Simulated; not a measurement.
# Charge state −1 of V_O (site 1) in LiMgVO4 (Cmcm)

How does the lattice of LiMgVO4 (Cmcm) respond to V_O (site 1) at charge −1, and which states lie at the filling edge? The model is a cell of 56 host atoms with 1 O taken out.

Main program and level: unnamed code; plane-wave PAW DFT, PBEsol; relaxation and single points of a defect supercell at fixed charge in a uniform background.

## Step 1: Set-up

The cell holds 55 atoms: 8 Li, 8 Mg, 8 V and 31 O. Its edges and angles: a = 10.594 Å, b = 8.385 Å, c = 10.248 Å, α = 68.5°, β = 47.4°, γ = 64.1°. It derives from LiMgVO4 (space group Cmcm). Nearest the centre at fractional (0.758, 0.492, 0.262): V23 at 1.75 Å, Li7 at 2.08 Å, Mg15 at 2.12 Å, Mg9 at 2.12 Å, O51 at 2.75 Å, O38 at 2.82 Å, O43 at 2.82 Å, O48 at 2.86 Å. The cell carries charge −1.

Known beforehand: the electronic dielectric constant, (3.63, 3.69, 3.60), and the static one, (12.15, 8.58, 7.38), from a response run on this crystal (DFPT, PBEsol) at that run's own cell.

The cell's shortest repeat is 8.4 Å.

The total moment is held at 1 μB.

## Step 2: Relaxation, PBEsol

Each atom starts 0.05 Å or so off its site in a random direction: a symmetric start keeps its symmetry, and would miss off-centre moves and Jahn–Teller distortions. Forces are taken at one point at (¼, ¼, ¼). The cell holds 1 electron more than the neutral one, with a uniform background that keeps it neutral on the whole. The electron count is odd, so at least one spin is unpaired; this run locks the moment at 1 μB.

Contents of qm1_M1.relax/input.yaml:

```yaml
crystal:
  lattice:
    - [0.0, 8.5717248, 6.22503206]
    - [5.61714234, 0.0, 6.22503206]
    - [5.61714234, 8.5717248, 0.0]
  atoms:
    - { symbol: Li, position: [0.4561773, 0.2938227, 0.2061773] }
    - { symbol: Li, position: [0.4561773, 0.2938227, 0.7061773] }
    - { symbol: Li, position: [0.9561773, 0.7938227, 0.2061773] }
    - { symbol: Li, position: [0.9561773, 0.7938227, 0.7061773] }
    - { symbol: Li, position: [0.0438227, 0.2061773, 0.2938227] }
    - { symbol: Li, position: [0.0438227, 0.2061773, 0.7938227] }
    - { symbol: Li, position: [0.5438227, 0.7061773, 0.2938227] }
    - { symbol: Li, position: [0.5438227, 0.7061773, 0.7938227] }
    - { symbol: Mg, position: [0.0, 0.5, 0.0] }
    - { symbol: Mg, position: [0.0, 0.5, 0.5] }
    - { symbol: Mg, position: [0.5, 0.0, 0.0] }
    - { symbol: Mg, position: [0.5, 0.0, 0.5] }
    - { symbol: Mg, position: [0.25, 0.75, 0.25] }
    - { symbol: Mg, position: [0.25, 0.75, 0.75] }
    - { symbol: Mg, position: [0.75, 0.25, 0.25] }
    - { symbol: Mg, position: [0.75, 0.25, 0.75] }
    - { symbol: V, position: [0.30234376, 0.44765624, 0.05234376] }
    - { symbol: V, position: [0.30234376, 0.44765624, 0.55234376] }
    - { symbol: V, position: [0.80234376, 0.94765624, 0.05234376] }
    - { symbol: V, position: [0.80234376, 0.94765624, 0.55234376] }
    - { symbol: V, position: [0.19765624, 0.05234376, 0.44765624] }
    - { symbol: V, position: [0.19765624, 0.05234376, 0.94765624] }
    - { symbol: V, position: [0.69765624, 0.55234376, 0.44765624] }
    - { symbol: V, position: [0.69765624, 0.55234376, 0.94765624] }
    - { symbol: O, position: [0.35567399, 0.61446977, 0.38553023] }
    - { symbol: O, position: [0.35567399, 0.61446977, 0.88553023] }
    - { symbol: O, position: [0.85567399, 0.11446977, 0.38553023] }
    - { symbol: O, position: [0.85567399, 0.11446977, 0.88553023] }
    - { symbol: O, position: [0.25754378, 0.99245622, 0.26235582] }
    - { symbol: O, position: [0.25754378, 0.99245622, 0.76235582] }
    - { symbol: O, position: [0.75754378, 0.49245622, 0.76235582] }
    - { symbol: O, position: [0.24245622, 0.50754378, 0.23764418] }
    - { symbol: O, position: [0.24245622, 0.50754378, 0.73764418] }
    - { symbol: O, position: [0.74245622, 0.00754378, 0.23764418] }
    - { symbol: O, position: [0.74245622, 0.00754378, 0.73764418] }
    - { symbol: O, position: [0.36446977, 0.10567399, 0.39432601] }
    - { symbol: O, position: [0.36446977, 0.10567399, 0.89432601] }
    - { symbol: O, position: [0.86446977, 0.60567399, 0.39432601] }
    - { symbol: O, position: [0.86446977, 0.60567399, 0.89432601] }
    - { symbol: O, position: [0.14432601, 0.88553023, 0.11446977] }
    - { symbol: O, position: [0.14432601, 0.88553023, 0.61446977] }
    - { symbol: O, position: [0.64432601, 0.38553023, 0.11446977] }
    - { symbol: O, position: [0.64432601, 0.38553023, 0.61446977] }
    - { symbol: O, position: [0.48764418, 0.26235582, 0.49245622] }
    - { symbol: O, position: [0.48764418, 0.26235582, 0.99245622] }
    - { symbol: O, position: [0.98764418, 0.76235582, 0.49245622] }
    - { symbol: O, position: [0.98764418, 0.76235582, 0.99245622] }
    - { symbol: O, position: [0.01235582, 0.23764418, 0.00754378] }
    - { symbol: O, position: [0.01235582, 0.23764418, 0.50754378] }
    - { symbol: O, position: [0.51235582, 0.73764418, 0.00754378] }
    - { symbol: O, position: [0.51235582, 0.73764418, 0.50754378] }
    - { symbol: O, position: [0.13553023, 0.39432601, 0.10567399] }
    - { symbol: O, position: [0.13553023, 0.39432601, 0.60567399] }
    - { symbol: O, position: [0.63553023, 0.89432601, 0.10567399] }
    - { symbol: O, position: [0.63553023, 0.89432601, 0.60567399] }
  host:
    repeats: [1, 1, 1]
    atoms:
      - { symbol: Li, position: [0.4561773, 0.2938227, 0.2061773] }
      - { symbol: Li, position: [0.4561773, 0.2938227, 0.7061773] }
      # ... 54 more atoms of the perfect host
total_charge: -1
basis:
  ecutwfc: 420
  xc_grid: 2
hamiltonian:
  xc: pbesol
kpoints:
  mp_grid: { grid: [1, 1, 1], shift: [0.25, 0.25, 0.25] }
magnetization:
  spin_polarized: true
  initial_magnetization: 1
  spin_locking: { lock_magnetization: hard }
scf:
  occupations: { method: fixed }
  max_iter: 100
output:
  forces: true
  charged_corrections:
    epsilon: [3.63, 3.69, 3.6]
    static_epsilon: [12.15, 8.58, 7.38]
    defect_position: [0.757544, 0.492456, 0.262356]
relax:
  f_tol: 0.02
  max_steps: 80
  random_displacement: { amplitude: 0.05, seed: 4609 }
checkpoint:
  write: "../qm1_M1.relax.run"
  compress: false
  write_wavefunctions: true
  write_every: 100000
```

The run is started by

```
dft run input.yaml --threads 4 --pin off --max-ram 7536MiB --backend cpu --events-out ev --progress --plain --runs-dir out
```

Numbers of over 12 decimals in the logs are rounded to 6 here.

What it wrote:

```text
[... repeated set-up lines and file paths are left out, and long positions are rounded to six places ...]
Engine: dft, aarch64-unknown-linux-gnu
Pseudopotentials: kind: paw
Pseudopotential: Li, paw, valence charge 3, recommended cutoff 420 eV (normal), Li.paw
Pseudopotential: Mg, paw, valence charge 10, recommended cutoff 420 eV (normal), Mg.paw
Pseudopotential: V, paw, valence charge 13, recommended cutoff 420 eV (normal), V.paw
Pseudopotential: O, paw, valence charge 6, recommended cutoff 420 eV (normal), O.paw
Functional definition: PBEsol
  exchange = pbesol_x
  correlation = pbesol_c
Crystal: 55 atoms, lattice volume = 599.453 Å³
Basis set: ecut = 420 eV, 11639 PW (Γ), exchange–correlation on 144×120×144 points (8 copies of the dense FFT grid, shifted against one another)
Bands: 253, of which v1, the nominal top of the filled ones, is band 198 counted from 1 (197 counted from 0)
Symmetry: 1 space group operations
k-points: 1
Non-local potential: Li, projectors of the file, l = 0: 3, l = 1: 2, l = 2: 1
Non-local potential: Mg, projectors of the file, l = 0: 3, l = 1: 2, l = 2: 1
Non-local potential: V, projectors of the file, l = 0: 3, l = 1: 2, l = 2: 3, l = 3: 1
Non-local potential: O, projectors of the file, l = 0: 2, l = 1: 2, l = 2: 1
PAW form: soft (Blöchl's): semilocal exchange-correlation on the pseudo side does not see the compensation charge
PAW frozen core: Mg, regenerated for the run's functional, and the local potential with it (the file was generated under x = pbe(κ = 0.804, μ = 0.219515), c = pbe(β = 0.066725))
PAW frozen core: V, regenerated for the run's functional, and the local potential with it (the file was generated under x = pbe(κ = 0.804, μ = 0.219515), c = pbe(β = 0.066725))
PAW frozen core: O, regenerated for the run's functional, and the local potential with it (the file was generated under x = pbe(κ = 0.804, μ = 0.219515), c = pbe(β = 0.066725))
PAW one-centre angular grid: Li, 110 points (default); XC on 64 Gauss nodes
PAW one-centre angular grid: Mg, 110 points (default); XC on 64 Gauss nodes
PAW one-centre angular grid: V, 590 points (default); XC on 64 Gauss nodes
PAW one-centre angular grid: O, 110 points (default); XC on 64 Gauss nodes
Initial density: superposition of atomic densities (chi_scale 0.1, normalization cell, long waves kept (reshape's long-wave potential 0.25 eV rms))
Starting moments: Σ|m| = 1 μB on 55 of 55 sites
Initial wavefunctions: pseudopotential atomic-orbital guess
Functional: x = pbesol(κ = 0.804, μ = 0.123457), c = pbesol(β = 0.046)
SCF iter   1: F=—  HF=-57447.046479 eV  |F-HF|=—  |Δ(HF+E_count)|=         —  Δρ=5.45e-2 (↑5.45e-2 ↓4.54e-2)  dr2=7.78e1  dr2_m=5.36e-1  M=1.000 μB ∫|m|=1.062 μB  β_m=0.30  ethr=3.10e-3  ⟨swp⟩=4.0  Hψ=1592  notcnv=0  defer=94
preconditioner: auto → Resta (q_TF=auto, 2.545 Å⁻¹)  ε∞=5.7  [insulator: Δε(μ)=0.464 eV  Ē_g=11.135 eV  n_scr=174 (ndim 8)  ℏωp=24.0 eV  f_vac=0.000  ε∞_Penn≈5.7]
spin=Collinear: Resta preconditioning applied to the charge; magnetization (m = ρ↑ − ρ↓) channel mixes plain (no charge-response kernel on spin).
SCF iter   2: F=—  HF=-57440.925397 eV  |F-HF|=—  |Δ(HF+E_count)|=    6.12e0  Δρ=3.28e-2 (↑3.28e-2 ↓3.05e-2)  dr2=2.29e1  dr2_m=2.18e-1  M=1.000 μB ∫|m|=1.050 μB  β_m=0.28  ethr=3.10e-3  ⟨swp⟩=2.0  Hψ=918  notcnv=0  defer=95
SCF iter   3: F=—  HF=-57438.403167 eV  |F-HF|=—  |Δ(HF+E_count)|=    2.52e0  Δρ=1.88e-2 (↑1.85e-2 ↓1.88e-2)  dr2=7.34e0  dr2_m=6.35e-2  M=1.000 μB ∫|m|=1.044 μB  β_m=0.45  ethr=3.10e-3  ⟨swp⟩=2.0  Hψ=812  notcnv=0  defer=85
SCF iter   4: F=—  HF=-57438.212848 eV  |F-HF|=—  |Δ(HF+E_count)|=   1.90e-1  Δρ=2.47e-2 (↑2.47e-2 ↓1.35e-2)  dr2=1.04e1  dr2_m=3.43e-1  M=1.000 μB ∫|m|=1.185 μB  β_m=0.40  ethr=1.86e-3  ⟨swp⟩=3.0  Hψ=840  notcnv=0  defer=104
SCF iter   5: F=—  HF=-57437.546720 eV  |F-HF|=—  |Δ(HF+E_count)|=   6.66e-1  Δρ=1.69e-2 (↑1.69e-2 ↓6.32e-3)  dr2=4.53e0  dr2_m=2.33e-1  M=1.000 μB ∫|m|=1.201 μB  β_m=0.39  ethr=1.86e-3  ⟨swp⟩=3.0  Hψ=1189  notcnv=0  defer=89
SCF iter   6: F=—  HF=-57437.452048 eV  |F-HF|=—  |Δ(HF+E_count)|=   9.47e-2  Δρ=1.18e-2 (↑1.18e-2 ↓3.85e-3)  dr2=1.84e0  dr2_m=1.28e-1  M=1.000 μB ∫|m|=1.214 μB  β_m=0.32  ethr=1.15e-3  ⟨swp⟩=2.5  Hψ=995  notcnv=0  defer=92
SCF iter   7: F=—  HF=-57437.366706 eV  |F-HF|=—  |Δ(HF+E_count)|=   8.53e-2  Δρ=5.95e-3 (↑5.95e-3 ↓2.26e-3)  dr2=3.97e-1  dr2_m=4.38e-2  M=1.000 μB ∫|m|=1.189 μB  β_m=0.38  ethr=4.65e-4  ⟨swp⟩=2.0  Hψ=442  notcnv=0  defer=101
SCF iter   8: F=—  HF=-57437.395316 eV  |F-HF|=—  |Δ(HF+E_count)|=   2.86e-2  Δρ=8.33e-3 (↑8.33e-3 ↓1.98e-3)  dr2=8.18e-1  dr2_m=8.07e-2  M=1.000 μB ∫|m|=1.222 μB  β_m=0.30  ethr=1.01e-4  ⟨swp⟩=2.5  Hψ=621  notcnv=0  defer=105
SCF iter   9: F=—  HF=-57437.383027 eV  |F-HF|=—  |Δ(HF+E_count)|=   1.23e-2  Δρ=3.83e-3 (↑3.83e-3 ↓1.09e-3)  dr2=1.74e-1  dr2_m=1.81e-2  M=1.000 μB ∫|m|=1.211 μB  β_m=0.33  ethr=1.01e-4  ⟨swp⟩=2.0  Hψ=496  notcnv=0  defer=95
SCF iter  10: F=—  HF=-57437.385423 eV  |F-HF|=—  |Δ(HF+E_count)|=   2.40e-3  Δρ=2.70e-3 (↑2.70e-3 ↓1.03e-3)  dr2=9.85e-2  dr2_m=6.77e-3  M=1.000 μB ∫|m|=1.214 μB  β_m=0.27  ethr=4.41e-5  ⟨swp⟩=2.0  Hψ=564  notcnv=0  defer=107
SCF iter  11: F=—  HF=-57437.383726 eV  |F-HF|=—  |Δ(HF+E_count)|=   1.70e-3  Δρ=9.79e-4 (↑9.79e-4 ↓5.86e-4)  dr2=1.14e-2  dr2_m=1.27e-3  M=1.000 μB ∫|m|=1.215 μB  β_m=0.30  ethr=2.49e-5  ⟨swp⟩=2.0  Hψ=493  notcnv=0  defer=96
SCF iter  12: F=—  HF=-57437.384714 eV  |F-HF|=—  |Δ(HF+E_count)|=   9.87e-4  Δρ=9.96e-4 (↑9.96e-4 ↓4.00e-4)  dr2=1.08e-2  dr2_m=1.37e-3  M=1.000 μB ∫|m|=1.219 μB  β_m=0.30  ethr=2.89e-6  ⟨swp⟩=2.0  Hψ=601  notcnv=0  defer=107
SCF iter  13: F=—  HF=-57437.385568 eV  |F-HF|=—  |Δ(HF+E_count)|=   8.54e-4  Δρ=5.65e-4 (↑5.65e-4 ↓2.74e-4)  dr2=4.37e-3  dr2_m=3.10e-4  M=1.000 μB ∫|m|=1.220 μB  β_m=0.26  ethr=2.74e-6  ⟨swp⟩=2.0  Hψ=618  notcnv=0  defer=107
SCF iter  14: F=—  HF=-57437.386287 eV  |F-HF|=—  |Δ(HF+E_count)|=   7.19e-4  Δρ=3.32e-4 (↑3.32e-4 ↓1.14e-4)  dr2=1.33e-3  dr2_m=1.61e-4  M=1.000 μB ∫|m|=1.221 μB  β_m=0.26  ethr=1.11e-6  ⟨swp⟩=1.0  Hψ=506  notcnv=0  defer=97
SCF iter  15: F=—  HF=-57437.386360 eV  |F-HF|=—  |Δ(HF+E_count)|=   7.21e-5  Δρ=1.90e-4 (↑1.90e-4 ↓1.05e-4)  dr2=4.20e-4  dr2_m=4.49e-5  M=1.000 μB ∫|m|=1.222 μB  β_m=0.33  ethr=3.37e-7  ⟨swp⟩=2.0  Hψ=485  notcnv=0  defer=100
SCF iter  16: F=—  HF=-57437.386353 eV  |F-HF|=—  |Δ(HF+E_count)|=   6.27e-6  Δρ=1.00e-4 (↑1.00e-4 ↓5.69e-5)  dr2=1.33e-4  dr2_m=1.38e-5  M=1.000 μB ∫|m|=1.222 μB  β_m=0.37  ethr=1.06e-7  ⟨swp⟩=2.0  Hψ=546  notcnv=0  defer=98
[...]
SCF iter   9: F=—  HF=-57438.686111 eV  |F-HF|=—  |Δ(HF+E_count)|=   3.69e-6  Δρ=3.79e-5 (↑3.79e-5 ↓1.80e-5)  dr2=2.11e-5  dr2_m=1.14e-6  M=1.000 μB ∫|m|=1.217 μB  β_m=0.29  ethr=3.32e-9  ⟨swp⟩=2.0  Hψ=781  notcnv=0  defer=80
SCF iter  10: F=—  HF=-57438.686111 eV  |F-HF|=—  |Δ(HF+E_count)|=   8.76e-8  Δρ=1.63e-5 (↑1.63e-5 ↓1.23e-5)  dr2=4.54e-6  dr2_m=1.39e-7  M=1.000 μB ∫|m|=1.217 μB  β_m=0.27  ethr=3.32e-9  ⟨swp⟩=2.0  Hψ=615  notcnv=0  defer=80
SCF iter  11: F=—  HF=-57438.686111 eV  |F-HF|=—  |Δ(HF+E_count)|=   6.37e-7  Δρ=7.41e-6 (↑7.41e-6 ↓4.90e-6)  dr2=8.86e-7  dr2_m=3.59e-8  M=1.000 μB ∫|m|=1.217 μB  β_m=0.28  ethr=1.15e-9  ⟨swp⟩=2.0  Hψ=780  notcnv=0  defer=80
SCF iter  12: F=—  HF=-57438.686111 eV  |F-HF|=—  |Δ(HF+E_count)|=   9.95e-8  Δρ=5.15e-6 (↑5.15e-6 ↓3.71e-6)  dr2=4.01e-7  dr2_m=1.99e-8  M=1.000 μB ∫|m|=1.217 μB  β_m=0.37  ethr=2.24e-10  ⟨swp⟩=2.0  Hψ=428  notcnv=0  defer=80
SCF iter  13: F=—  HF=-57438.686111 eV  |F-HF|=—  |Δ(HF+E_count)|=   1.30e-7  Δρ=5.19e-6 (↑5.19e-6 ↓2.72e-6)  dr2=4.16e-7  dr2_m=1.87e-8  M=1.000 μB ∫|m|=1.217 μB  β_m=0.35  ethr=1.02e-10  ⟨swp⟩=2.0  Hψ=698  notcnv=0  defer=80
SCF iter  14: F=—  HF=-57438.686112 eV  |F-HF|=—  |Δ(HF+E_count)|=   2.77e-8  Δρ=5.29e-6 (↑5.29e-6 ↓1.94e-6)  dr2=3.81e-7  dr2_m=2.71e-8  M=1.000 μB ∫|m|=1.217 μB  β_m=0.30  ethr=1.02e-10  ⟨swp⟩=2.0  Hψ=614  notcnv=0  defer=80
iter 15 did not close the SCF: its close was put off for a magnetic moment that had not settled (scf_convergence_deferred on its scf_iter line)
SCF iter  15: F=-57438.686111 eV  HF=-57438.686112 eV  |F-HF|=5.22e-8  |Δ(HF+E_count)|=   1.99e-8  Δρ=2.62e-6 (↑2.62e-6 ↓1.29e-6)  dr2=8.88e-8  dr2_m=5.93e-9  M=1.000 μB ∫|m|=1.217 μB  β_m=0.30  ethr=2.53e-11  ⟨swp⟩=2.0  Hψ=1334  notcnv=0
SCF iter  16: F=—  HF=-57438.686112 eV  |F-HF|=—  |Δ(HF+E_count)|=   7.76e-9  Δρ=3.06e-6 (↑3.06e-6 ↓1.01e-6)  dr2=1.23e-7  dr2_m=8.98e-9  M=1.000 μB ∫|m|=1.217 μB  β_m=0.23  ethr=2.25e-11  ⟨swp⟩=2.0  Hψ=613  notcnv=0  defer=80
iter 17 did not close the SCF: its close was put off for a magnetic moment that had not settled (scf_convergence_deferred on its scf_iter line)
SCF iter  17: F=-57438.686112 eV  HF=-57438.686112 eV  |F-HF|=5.75e-9  |Δ(HF+E_count)|=   2.71e-9  Δρ=1.20e-6 (↑1.20e-6 ↓9.15e-7)  dr2=1.89e-8  dr2_m=9.29e-10  M=1.000 μB ∫|m|=1.217 μB  β_m=0.25  ethr=2.25e-11  ⟨swp⟩=1.0  Hψ=940  notcnv=0
SCF iter  18: F=-57438.686112 eV  HF=-57438.686112 eV  |F-HF|=1.64e-9  |Δ(HF+E_count)|=   2.53e-9  Δρ=7.99e-7 (↑7.99e-7 ↓7.14e-7)  dr2=8.65e-9  dr2_m=3.27e-10  M=1.000 μB ∫|m|=1.217 μB  ethr=4.79e-12  ⟨swp⟩=1.0  Hψ=942  notcnv=0
SCF 10 converged in 18 iterations: F = -57438.686112 eV  dr2 = 8.65e-9
relax step  10: F+E_penalty+E_count = -57438.68611153 eV  Δ(F+E_penalty+E_count) = -5.831e-4 eV  max|allowed force component| = 7.495e-3 eV/Å  Δτ_max = 0.0269 Å  (18 SCF iters, accepted)
NSCF: frozen V_eff on 1 k-points
the band table was solved once a step of the walk had ended and its energy, with any forces and stress, was formed, with the checks that follow a solve (2011 applications of the Hamiltonian). They found nothing against the state; [...]
SCF converged after 18 iterations
Stability checked in part: among states of this total moment the steps that led to this state did not find it unstable. No probe was made; neither looks for a lower state of another moment (fixed_total_moment; see scf.lower_state_search)
Magnetization: 1.0000 μB (198.0000 up, 197.0000 down)
Absolute magnetization: 1.2235 μB (∫|ρ↑−ρ↓|, with the PAW one-centre terms)
Spin contamination: 0.0036 ħ² per cell (⟨S²⟩ above its minimum at these occupations)
Per-site moments (μB) at R_I (Å): [(0.000602279, 0.795880), (0.000408951, 0.782697), (0.000436576, 0.783565), [... 52 left out ...]
Free energy (F): -57438.686112 eV
Harris-Foulkes:  -57438.686112 eV  (|F-HF|=1.64e-9)
Internal energy: -57438.686112 eV  (E = F + TS)
E sigma→0 (E₀):  -57438.686112 eV
Fermi energy:    8.630094 (↑ 8.630094, ↓ 7.665943) eV
--- Per-component energies (eV) ---
  E_band       = -5832.410175
  E_kinetic    = 8930.154945
  E_local      = -36330.950203  (includes V_loc(G=0)·N_el)
  E_nonlocal   = 1615.375374
  E_hartree    = 13781.469782
  E_xc         = -3625.462596
  E_vxc        = -4646.459291  (∫ρ·V_xc dr)
  E_paw        = -15803.673614  (= ΣΔE_a)
  E_vpaw       = -2963.548878  (= ΣTr[D̂ρ^β])
  E_aug_tail   = 0.078841  (compensation charges beyond the density's cutoff)
  E_ewald      = -26008.440896
  E_core_change = 2.762256  (= ΣΔE_core)
  E_smearing   = -0.000000  (= −TS)
  E_closure    = -0.000000  (closes the sum)
  E_deformation_potential = -15.511537  (in the stress; not in F)
  Σ components = -57438.686112   (vs F -57438.686112, Δ=0.00e0)
--- Forces (eV/Å), atoms counted from 1 ---
  atom   1  Li     0.00018245     0.00021126     0.00197753
  atom   2  Li     0.00071400     0.00012919     0.00587449
  [... 4 atoms left out ...]
  atom   7  Li     0.00041811    -0.00100578     0.00027328
  [... 1 atom left out ...]
  atom   9  Mg     0.00086392     0.00105208    -0.00237306
  [... 5 atoms left out ...]
  atom  15  Mg     0.00140416     0.00032956     0.00209798
  [... 7 atoms left out ...]
  atom  23  V     -0.00036482     0.00059691    -0.00006765
  [... 3 atoms left out ...]
  atom  27  O     -0.00030767    -0.00013104    -0.00074272
  [... 10 atoms left out ...]
  atom  38  O      0.00049496    -0.00423196    -0.00180073
  [... 4 atoms left out ...]
  atom  43  O     -0.00072561    -0.00440414     0.00206872
  [... 4 atoms left out ...]
  atom  48  O     -0.00481400     0.00327487     0.00038630
  [... 2 atoms left out ...]
  atom  51  O      0.00213143    -0.00106329     0.00029476
  atom  52  O     -0.00070768     0.00118696     0.00076738
  [... 3 atoms left out ...]
  max |Σ_I F_I| component: 7.76e-5 eV/Å
--- Charged-cell corrections in eV (Makov–Payne, q = -1.000 e, ε = [12.150, 8.580, 7.380]) ---
  F (periodic)     = -57438.686112  (uncorrected; the corrections below are reported, never added to it)
  E_corr1          = +0.266744  (monopole, q²α_M/2ε̄L, of the cell on which ε is isotropic)
  F Makov-Payne    = -57438.419367  (F + E_corr1; no measured alignment; for a localised charge, not one spread in a band: unchecked)
  no potential alignment in this run, which stands beside a crystal: run the host's input off dft write-host-input, and read the two finished runs by dft place-levels (neither reads a slab, a wire or a sheet, whose cell leaves a vacuum)
--- Band table (eV) ---
  k-point 0 ↑: bands = ["-67.0483", "-67.0464", "-66.8622", "-66.8593", [... 245 left out ...] "14.9809", "15.1264", "15.3103", "15.4905"]
  k-point 0 ↓: bands = ["-67.0478", "-67.0459", "-66.8617", "-66.8589", [... 245 left out ...] "14.9999", "15.1419", "15.3233", "15.5035"]
--- Relaxed structure (10 steps of the walk, 8 accepted, 0 SCFs on fresh bases) ---
  F+E_penalty+E_count = -57438.68611153 eV   max|allowed force component| = 7.495e-3 eV/Å
  atoms:
    - { symbol: Li, position: [0.458773, 0.293143, 0.201921] }
    - { symbol: Li, position: [0.462097, 0.290696, 0.698027] }
    [... 4 atoms left out ...]
    - { symbol: Li, position: [0.512071, 0.738115, 0.311391] }
    [... 1 atom left out ...]
    - { symbol: Mg, position: [0.016258, 0.497115, -0.014106] }
    [... 5 atoms left out ...]
    - { symbol: Mg, position: [0.752831, 0.234367, 0.249371] }
    [... 7 atoms left out ...]
    - { symbol: V, position: [0.687943, 0.561756, 0.468965] }
    [... 3 atoms left out ...]
    - { symbol: O, position: [0.858113, 0.111420, 0.382975] }
    [... 10 atoms left out ...]
    - { symbol: O, position: [0.874600, 0.600935, 0.386375] }
    [... 4 atoms left out ...]
    - { symbol: O, position: [0.649018, 0.375005, 0.612105] }
    [... 4 atoms left out ...]
    - { symbol: O, position: [0.008263, 0.242099, 0.012721] }
    [... 2 atoms left out ...]
    - { symbol: O, position: [0.506399, 0.744008, 0.504712] }
    - { symbol: O, position: [0.139081, 0.391109, 0.101920] }
    [... 3 atoms left out ...]
```

Run time: 5.4 min. Hardware: 4 threads of Arm Neoverse V1, shared host; peak memory 2 GiB.

(Part 1 of 2 ends here.)

[Logs are printed without paths, hosts, clocks, repeated set-up lines and the standing remarks that a program may print on its own settings, such as how far it seeks lower states.]

[Hosts, paths, dates, database ids (printed as entryN), source tags and the programs' standing remarks are cut or masked in the printed files.]

[A defect's name tells the site on which it was built; relaxed atoms can leave that site.]

[For some hosts the program warned that the k-mesh of the response run may be too coarse for force constants and the static dielectric constant; such warnings are not shown here.]
